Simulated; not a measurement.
## CaO (Lime, Fm-3m): heat capacity C_V against temperature, fitted and tested on a withheld row

System: CaO (Lime, Fm-3m), 1 Ca and 1 O in the cell. Cell as run: a = 3.416, b = 3.416, c = 3.416 Å, angles 60.0, 60.0, 60.0°, 2 atoms. From the study “CaO (Lime, Fm-3m): phonons and vibrational spectra”.

Method: DFT PBE, scalar-relativistic, plane waves, PAW. Settings shared by all rows: cutoff 420 eV, 8×8×8 k-mesh, 4×4×4 q-mesh, fixed occupations. Without the field, the optical modes at Γ form one degenerate level at 255 cm⁻¹. With the macroscopic field of the longitudinal modes the top of the zone-centre spectrum lies at 537 cm⁻¹, against 255 cm⁻¹ without it. These are harmonic frequencies at zero temperature: anharmonic shifts, linewidths and thermal expansion are left out.

Harmonic thermodynamic functions per atom, from the density of states. Interpolated from a 4×4×4 q mesh.

The table, with one value held back:

```csv
temperature (K),heat capacity C_V (J/mol-atom/K)
0,0.00
50,1.77
100,8.75
200,17.94
300,?
400,22.80
500,23.54
600,23.95
700,24.21
800,24.38
900,24.49
1000,24.58
```

**Question.** Choose a law, fit it, and give the withheld heat capacity C_V (temperature = 300 K).

**Law.** At high temperature the harmonic heat capacity approaches 3R as C_V = 3R (1 − Θ²/20T² + b/T⁴), a parabola in 1/T², with Θ the second-moment Debye temperature. Only rows above 0.85 × 3R are used. In symbols, C_V = c0 + c1 w + c2 w², w = 10⁴/T², with heat capacity C_V in J/mol-atom/K.

**Fit.** Least squares on 7 rows gives c0 = 24.9389, c1 = -36.4894 and c2 = 36.3894.

```csv
temperature (K),w,computed,fit,computed − fit
400,0.0625,22.80,22.800,0.000
500,0.04,23.54,23.538,0.002
600,0.027778,23.95,23.953,-0.003
700,0.020408,24.21,24.209,0.001
800,0.015625,24.38,24.378,0.002
900,0.012346,24.49,24.494,-0.004
1000,0.01,24.58,24.578,0.002
```

The intercept, 24.94, stands against 3R = 24.94 J/(mol K). From the linear term, Θ = √(−20 × 10⁴ c1 / c0) = 541 K.

**Prediction.** At temperature = 300 K, w = 0.11111, so the law predicts 21.334 J/mol-atom/K. The computed value is 21.35 J/mol-atom/K, 0.016 above the prediction (0.1 % of it). The row lies beyond the fitted rows, so this is an extrapolation. The miss is 6.4 times the rms residual of the fit, 0.003.

Run time: 35 s on 4 threads of Arm Neoverse V1, shared host (DFPT phonons, PBE, CaO, 2 atoms, k-mesh 8×8×8, cutoff 420 eV, q-mesh 4×4×4).

[Logs are printed without paths, hosts, clocks, repeated set-up lines and the standing remarks that a program may print on its own settings, such as how far it seeks lower states.]

[Hosts, paths, dates, database ids (printed as entryN), source tags and the programs' standing remarks are cut or masked in the printed files.]
